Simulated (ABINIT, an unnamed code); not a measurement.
# P (Cmce): zone-centre phonons

Aim: the zone-centre modes of P (Cmce).

Program: ABINIT 10.8.3. Level of theory: DFT LDA, scalar-relativistic, plane waves, PseudoDojo norm-conserving pseudopotentials. Results are calculated unless marked as measured.

## (1) Starting point

The structure is orthorhombic, space group Cmce (No. 64). The conventional cell has a = 3.307 Å, b = 10.162 Å, c = 4.117 Å, α = 90.00°, β = 90.00°, γ = 90.00°. Nearest to P lie 3 P at 2.22 to 2.24 Å.

## (2) Relaxing the cell and atoms

The harmonic expansion needs vanishing forces, and a free crystal bears no stress, so cell and atoms are brought to rest. Stress is more sensitive to the basis than forces are: the last 3 Ha under the cutoff are smoothed with ecutsm, and the cutoff is raised above that of the later runs.

The starting cell comes from a relaxation made beforehand in the unnamed code (LDA, PseudoDojo NC).

relax.abi

```
# relaxation
ionmov 2
optcell 2
dilatmx 1.08
ntime 40
tolmxf 1.0d-05
tolvrs 1.0d-14
prtwf 0
prtden 0
chksymtnons 0

# basis, mesh and filling
ecut 24.0
ecutsm 3.0
ngkpt 8 8 6
nshiftk 1
shiftk 0.0 0.0 0.0
istwfk *1
occopt 7
tsmear 0.01
nband 17
nstep 100
diemac 1000000.0
prtebands 0
prtgsr 0
useylm 1

# cell and atoms
acell 10.09751857 10.09751857 7.779836016
rprim 
    0.3094443429 -0.9509175562 0.0
    0.3094443429 0.9509175562 0.0
    0.0 0.0 1.0
ntypat 1
znucl 15
natom 4
typat 1 1 1 1
xred 
    0.8934984741 0.1065015259 0.0707314656
    0.6065015259 0.3934984741 0.5707314656
    0.1065015259 0.8934984741 0.9292685344
    0.3934984741 0.6065015259 0.4292685344
pp_dirpath "./pseudo"
pseudos "P.upf"
```

Started as:

```sh
> OMP_NUM_THREADS=1 mpirun -n 4 abinit relax.abi > relax.log
```

Numbers of over 12 decimals in the logs are rounded to 6 here.

relax.abo, the main output file:

```text
[banners, grids, parts of the stress and lines that vanish by symmetry left out]
- input  file    -> relax.abi
- output file    -> relax.abo
- root for input  files -> relaxi
[...]
Symmetries : space group Cm c a (# 64); Bravais oC (1-face-center ortho.)
[...]
mpw =        3334          nfft =      100000          nkpt =          84
[...]
== DATASET  1 ==================================================================
[...]
cutoff_energies: {ecut:  24.0, pawecutdg:  -1.0, }
[...]
ETOT  1  -27.803091065293    -2.780E+01 2.887E-02 1.728E+01
 ETOT  2  -27.818445491709    -1.535E-02 7.361E-03 9.625E-02
 ETOT  3  -27.818457684439    -1.219E-05 1.374E-03 4.587E-03
 ETOT  4  -27.818458134439    -4.500E-07 1.136E-03 4.498E-05
 ETOT  5  -27.818458138988    -4.549E-09 3.624E-04 1.670E-06
[...]
At SCF step   10       vres2   =  4.63E-15 < tolvrs=  1.00E-14 =>converged.
[...]
sigma(1 1)=  3.53271610E-06  sigma(3 2)=  0.00000000E+00
  sigma(2 2)=  4.06546344E-06  sigma(3 1)=  0.00000000E+00
  sigma(3 3)=  1.65602847E-06  sigma(2 1)=  0.00000000E+00
[...]
convergence: {deltae:  4.263E-14, res2:  4.627E-15, residm:  7.135E-04, diffor: null, }
etotal    :  -2.78184581E+01
[...]
ETOT  1  -27.818459608581    -2.782E+01 5.047E-04 3.105E-03
[...]
At SCF step    8       vres2   =  3.77E-16 < tolvrs=  1.00E-14 =>converged.
[...]
sigma(1 1)=  3.01521373E-06  sigma(3 2)=  0.00000000E+00
  sigma(2 2)=  2.99848734E-06  sigma(3 1)=  0.00000000E+00
  sigma(3 3)=  2.39343282E-06  sigma(2 1)=  0.00000000E+00
[...]
convergence: {deltae: -4.263E-13, res2:  3.772E-16, residm:  1.666E-05, diffor: null, }
etotal    :  -2.78184598E+01
[...]
ETOT  1  -27.818456643112    -2.782E+01 1.071E-01 1.236E-01
[...]
At SCF step    8       vres2   =  6.87E-15 < tolvrs=  1.00E-14 =>converged.
[...]
sigma(1 1)= -3.43746396E-07  sigma(3 2)=  0.00000000E+00
  sigma(2 2)= -1.90957129E-06  sigma(3 1)=  0.00000000E+00
  sigma(3 3)=  5.84592210E-06  sigma(2 1)=  0.00000000E+00
[...]
convergence: {deltae: -3.979E-13, res2:  6.875E-15, residm:  1.222E-05, diffor: null, }
etotal    :  -2.78184647E+01
[...]
ETOT  1  -27.818464912901    -2.782E+01 2.498E-04 1.350E-02
[...]
At SCF step    8       vres2   =  1.08E-15 < tolvrs=  1.00E-14 =>converged.
[...]
sigma(1 1)= -1.37767377E-06  sigma(3 2)=  0.00000000E+00
  sigma(2 2)= -2.08063948E-06  sigma(3 1)=  0.00000000E+00
  sigma(3 3)=  6.03466287E-06  sigma(2 1)=  0.00000000E+00
[...]
convergence: {deltae: -7.105E-14, res2:  1.079E-15, residm:  4.658E-06, diffor: null, }
etotal    :  -2.78184658E+01
[...]
ETOT  1  -27.818441958984    -2.782E+01 2.384E-01 4.607E-01
[...]
sigma(1 1)= -6.77554112E-06  sigma(3 2)=  0.00000000E+00
  sigma(2 2)= -5.40851871E-07  sigma(3 1)=  0.00000000E+00
[...]
convergence: {deltae:  3.801E-13, res2:  3.485E-16, residm:  2.006E-05, diffor: null, }
etotal    :  -2.78184708E+01
[...]
ETOT  1  -27.818465281760    -2.782E+01 5.001E-04 1.251E-01
[...]
convergence: {deltae:  2.451E-13, res2:  6.152E-15, residm:  4.549E-06, diffor: null, }
etotal    :  -2.78184732E+01
[...]
ETOT  1  -27.818466808143    -2.782E+01 2.870E-03 1.421E-01
[...]
convergence: {deltae: -2.558E-13, res2:  1.662E-16, residm:  2.120E-05, diffor: null, }
etotal    :  -2.78184762E+01
[...]
ETOT  1  -27.818472046812    -2.782E+01 9.757E-02 9.792E-02
[...]
convergence: {deltae: -6.040E-14, res2:  8.930E-15, residm:  3.327E-06, diffor: null, }
etotal    :  -2.78184791E+01
[...]
ETOT  1  -27.818474775847    -2.782E+01 1.554E-02 8.825E-02
[...]
convergence: {deltae: -2.807E-13, res2:  2.855E-15, residm:  5.514E-07, diffor: null, }
etotal    :  -2.78184820E+01
[...]
ETOT  1  -27.818481591442    -2.782E+01 3.530E-04 1.632E-02
[...]
convergence: {deltae: -1.599E-13, res2:  4.118E-15, residm:  6.149E-08, diffor: null, }
etotal    :  -2.78184833E+01
[...]
ETOT  1  -27.818483502487    -2.782E+01 1.627E-06 4.444E-04
[...]
convergence: {deltae: -1.421E-13, res2:  2.539E-16, residm:  6.150E-08, diffor: null, }
etotal    :  -2.78184836E+01
[...]
ETOT  1  -27.818483688370    -2.782E+01 1.127E-07 2.585E-05
[...]
convergence: {deltae: -5.436E-13, res2:  7.808E-16, residm:  2.440E-08, diffor: null, }
etotal    :  -2.78184837E+01
[...]
ETOT  1  -27.818483863697    -2.782E+01 1.861E-06 7.136E-04
[...]
convergence: {deltae:  6.040E-14, res2:  9.013E-17, residm:  5.432E-08, diffor: null, }
etotal    :  -2.78184839E+01
[...]
ETOT  1  -27.818483924807    -2.782E+01 5.614E-03 4.496E-03
[...]
convergence: {deltae:  2.522E-13, res2:  2.606E-16, residm:  1.845E-07, diffor: null, }
etotal    :  -2.78184842E+01
[...]
ETOT  1  -27.818483901365    -2.782E+01 1.316E-03 8.546E-03
[...]
convergence: {deltae:  5.329E-13, res2:  4.708E-16, residm:  1.990E-07, diffor: null, }
etotal    :  -2.78184845E+01
[...]
ETOT  1  -27.818484434680    -2.782E+01 1.300E-04 2.341E-03
[...]
convergence: {deltae: -2.238E-13, res2:  2.406E-16, residm:  2.075E-07, diffor: null, }
etotal    :  -2.78184846E+01
[...]
ETOT  1  -27.818484639994    -2.782E+01 1.997E-07 3.261E-05
[...]
At SCF step    7       vres2   =  6.03E-16 < tolvrs=  1.00E-14 =>converged.
[...]
sigma(2 2)= -8.74013512E-08  sigma(3 1)=  0.00000000E+00
  sigma(3 3)= -9.85401542E-08  sigma(2 1)=  0.00000000E+00
[...]
convergence: {deltae:  1.705E-13, res2:  6.026E-16, residm:  5.022E-08, diffor: null, }
etotal    :  -2.78184846E+01
[...]
ETOT  1  -27.818484644085    -2.782E+01 1.044E-07 2.461E-05
[...]
ETOT  6  -27.818484645596    -7.105E-14 4.722E-08 3.282E-14
 ETOT  7  -27.818484645597    -3.197E-13 1.983E-07 6.675E-16
 At SCF step    7       vres2   =  6.68E-16 < tolvrs=  1.00E-14 =>converged.
[...]
sigma(1 1)= -4.10874595E-08  sigma(3 2)=  0.00000000E+00
  sigma(2 2)= -2.81168900E-08  sigma(3 1)=  0.00000000E+00
  sigma(3 3)= -5.95094866E-08  sigma(2 1)=  0.00000000E+00
[...]
convergence: {deltae: -3.197E-13, res2:  6.675E-16, residm:  1.983E-07, diffor: null, }
etotal    :  -2.78184846E+01
[...]
At Broyd/MD step  18, gradients are converged :
[...]
sigma(1 1)= -4.10874595E-08  sigma(3 2)=  0.00000000E+00
  sigma(2 2)= -2.81168900E-08  sigma(3 1)=  0.00000000E+00
  sigma(3 3)= -5.95094866E-08  sigma(2 1)=  0.00000000E+00
[...]
- sigma(1 1)= -1.20883479E-03  sigma(3 2)=  0.00000000E+00
- sigma(2 2)= -8.27227463E-04  sigma(3 1)=  0.00000000E+00
- sigma(3 3)= -1.75082954E-03  sigma(2 1)=  0.00000000E+00
[...]
fcart      7.9967229639E-23  1.4031821175E-06 -3.3927042676E-06
           strten     -4.1087459508E-08 -2.8116889978E-08 -5.9509486618E-08
================================================================================

[key lines of the parts left out:]
pressure_GPa:   1.2623E-03
Total energy (etotal) [Ha]= -2.78184846455967E+01
```

Wall time 14 min (4 MPI ranks of Arm Neoverse V1, shared host).

The steps of the relaxation:

| step | energy less that of the first step (eV) | largest force (eV/Å) | volume (Å³) |
| --- | --- | --- | --- |
| 1 | 0.0000 | 0.0303 | 69.18 |
| 2 | 0.0000 | 0.0253 | 69.16 |
| 3 | -0.0002 | 0.0161 | 69.04 |
| 4 | -0.0002 | 0.0162 | 69.01 |
| 5 | -0.0003 | 0.0109 | 68.81 |
| 6 | -0.0004 | 0.0053 | 68.72 |
| 7 | -0.0005 | 0.0126 | 68.61 |
| 8 | -0.0006 | 0.0201 | 68.52 |
| 9 | -0.0006 | 0.0201 | 68.43 |
| 10 | -0.0007 | 0.0118 | 68.40 |
| 11 | -0.0007 | 0.0053 | 68.40 |
| 12 | -0.0007 | 0.0026 | 68.40 |
| 13 | -0.0007 | 0.0020 | 68.40 |
| 14 | -0.0007 | 0.0043 | 68.40 |
| 15 | -0.0007 | 0.0041 | 68.39 |
| 16 | -0.0007 | 0.0017 | 68.39 |
| 17 | -0.0007 | 0.0004 | 68.39 |
| 18 | -0.0007 | 0.0002 | 68.39 |

| conventional cell, symmetrised | before | after | change |
| --- | --- | --- | --- |
| a (Å) | 3.307 | 3.313 | +0.2 % |
| b (Å) | 10.162 | 10.147 | -0.1 % |
| c (Å) | 4.117 | 4.069 | -1.2 % |
| volume (Å³/atom) | 17.29 | 17.10 | -1.1 % |

The atoms that moved most (Å, as changes of fractional coordinates times the final cell):

| atom | dx | dy | dz | length |
| --- | --- | --- | --- | --- |
| P1 | 0.000 | 0.005 | -0.010 | 0.011 |
| P3 | 0.000 | -0.005 | 0.010 | 0.011 |
| P4 | 0.000 | 0.005 | 0.010 | 0.011 |
| P2 | 0.000 | -0.005 | -0.010 | 0.011 |

Final coordinates:

```cif
data_structure
_symmetry_space_group_name_H-M 'P 1'
_symmetry_Int_Tables_number 1
_cell_length_a 5.3372
_cell_length_b 5.3372
_cell_length_c 4.0687
_cell_angle_alpha 90.000
_cell_angle_beta 90.000
_cell_angle_gamma 143.835
_cell_volume 68.39
loop_
_atom_site_label
_atom_site_type_symbol
_atom_site_fract_x
_atom_site_fract_y
_atom_site_fract_z
_atom_site_occupancy
P1 P 0.89300 0.10700 0.06834 1
P2 P 0.60700 0.39300 0.56834 1
P3 P 0.10700 0.89300 0.93166 1
P4 P 0.39300 0.60700 0.43166 1
```

Read from the output:

| Quantity | Value |
| --- | --- |
| volume per atom | 17.10 Å³ |
| pressure | 0.001262 GPa |
| gap on the k-mesh | 0 eV |

The volume changes by -1.1 % from the cell with which this run began.

## (3) Self-consistent run for the response

First-order wavefunctions inherit every error of the ground state, hence the very tight tolvrs. Occupations are smeared.

gs.abi

```
# ground state
tolvrs 1.0d-16
prtden 1
prtwf 1

# basis, mesh and filling
ecut 18.0
ngkpt 8 8 6
nshiftk 1
shiftk 0.0 0.0 0.0
istwfk *1
occopt 7
tsmear 0.01
nband 17
nstep 100
diemac 1000000.0
prtebands 0
prtgsr 0
useylm 1

# cell and atoms
acell 10.08593047 10.08593047 7.688721236
rprim 
    0.3103845608 -0.9506110795 0.0
    0.3103845608 0.9506110795 0.0
    0.0 0.0 1.0
ntypat 1
znucl 15
natom 4
typat 1 1 1 1
xred 
    0.8930029225 0.1069970775 0.0683445138
    0.6069970775 0.3930029225 0.5683445138
    0.1069970775 0.8930029225 0.9316554862
    0.3930029225 0.6069970775 0.4316554862
pp_dirpath "./pseudo"
pseudos "P.upf"
```

Started as:

```sh
> OMP_NUM_THREADS=1 mpirun -n 4 abinit gs.abi > gs.log
```

gs.abo, the main output file:

```text
[banners, grids, parts of the stress and lines that vanish by symmetry left out]
- input  file    -> gs.abi
- output file    -> gs.abo
- root for input  files -> gsi
[...]
Symmetries : space group Cm c a (# 64); Bravais oC (1-face-center ortho.)
[...]
mpw =        1710          nfft =       48000          nkpt =          84
[...]
== DATASET  1 ==================================================================
[...]
cutoff_energies: {ecut:  18.0, pawecutdg:  -1.0, }
[...]
ETOT  1  -27.805546631949    -2.781E+01 3.339E-02 8.298E+00
 ETOT  2  -27.818333243331    -1.279E-02 1.102E-02 4.714E-02
 ETOT  3  -27.818346139570    -1.290E-05 1.369E-03 2.565E-03
 ETOT  4  -27.818346671058    -5.315E-07 9.702E-04 3.963E-05
 ETOT  5  -27.818346677350    -6.292E-09 2.873E-04 4.387E-07
[...]
ETOT 10  -27.818346677432     2.061E-13 1.874E-04 6.173E-16
 ETOT 11  -27.818346677432    -2.416E-13 1.210E-04 6.073E-18
 At SCF step   11       vres2   =  6.07E-18 < tolvrs=  1.00E-16 =>converged.
[...]
sigma(1 1)=  1.74865595E-06  sigma(3 2)=  0.00000000E+00
  sigma(2 2)=  1.86902397E-06  sigma(3 1)=  0.00000000E+00
  sigma(3 3)=  1.67259028E-06  sigma(2 1)=  0.00000000E+00
[...]
convergence: {deltae: -2.416E-13, res2:  6.073E-18, residm:  1.210E-04, diffor: null, }
etotal    :  -2.78183467E+01
[...]
sigma(1 1)=  1.74865595E-06  sigma(3 2)=  0.00000000E+00
  sigma(2 2)=  1.86902397E-06  sigma(3 1)=  0.00000000E+00
  sigma(3 3)=  1.67259028E-06  sigma(2 1)=  0.00000000E+00
[...]
- sigma(1 1)=  5.14472343E-02  sigma(3 2)=  0.00000000E+00
- sigma(2 2)=  5.49885837E-02  sigma(3 1)=  0.00000000E+00
- sigma(3 3)=  4.92093049E-02  sigma(2 1)=  0.00000000E+00
[...]
fcart     -1.0813589253E-21  2.2964869085E-05 -1.1111295293E-05
           strten      1.7486559500E-06  1.8690239709E-06  1.6725902759E-06
================================================================================

[key lines of the parts left out:]
pressure_GPa:  -5.1882E-02
```

Run time: 29 s. Hardware: 4 MPI ranks.

Numbers from this step:

| Quantity | Value |
| --- | --- |
| pressure | -0.05188 GPa |

The cell stands at -0.052 GPa, close enough for phonons.

(Part 1 of 3 ends here.)

[Host names and launcher messages were left out of these logs when they were recorded.]

[Logs are printed without paths, hosts, clocks, repeated set-up lines and the standing remarks that a program may print on its own settings, such as how far it seeks lower states.]

[Hosts, paths, dates, database ids (printed as entryN), source tags and the programs' standing remarks are cut or masked in the printed files.]
